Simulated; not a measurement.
Entries from a set of simulations; values are calculated unless marked as measured.

## LiO2 (Fm-3m): the cell at rest

It takes space group Fm-3m (No. 225, cubic). Conventional cell: a = 4.636 Å, b = 4.636 Å, c = 4.636 Å, α = 90.00°, β = 90.00°, γ = 90.00°. Nearest to Li lie 8 O at 2.01 Å. Nearest to O lie 4 Li at 2.01 Å. Farther neighbours and most contacts between anions are not listed.

```xyz
3
Lattice="0.0000 2.3180 2.3180 2.3180 0.0000 2.3180 2.3180 2.3180 0.0000" Properties=species:S:1:pos:R:3 pbc="T T T"
Li    0.0000    0.0000    0.0000
O     1.1590    1.1590    1.1590
O     3.4770    3.4770    3.4770
```

- method: DFT PBE, scalar-relativistic, plane waves, PAW; PAW set soft_1
- program: unnamed code
- settings of one run: cutoff 420 eV, 16×16×16 k-mesh, Methfessel-Paxton occupations, smearing width 0.2 eV, PAW set soft 1
- cost: 3 runs, 14 s in all on 4 threads of Arm Neoverse N1, shared host (the runs of this entry)
- notes: This run has no spin polarisation although its electron count is odd.
- space group after relaxation (within 0.01 Å): Fm-3m
- lattice constant a: 4.636 Å
- lattice constant b: 4.636 Å
- lattice constant c: 4.636 Å
- volume per atom: 8.30 Å³

The forces vanish by symmetry and the pressure is -0.003 GPa, within the tolerances set. The cell now holds 8.30 Å³/atom. The relaxation keeps the symmetry of its start, so it says nothing on stability against lower symmetry.

[Logs are printed without paths, hosts, clocks, repeated set-up lines and the standing remarks that a program may print on its own settings, such as how far it seeks lower states.]

[Hosts, paths, dates, database ids (printed as entryN), source tags and the programs' standing remarks are cut or masked in the printed files.]
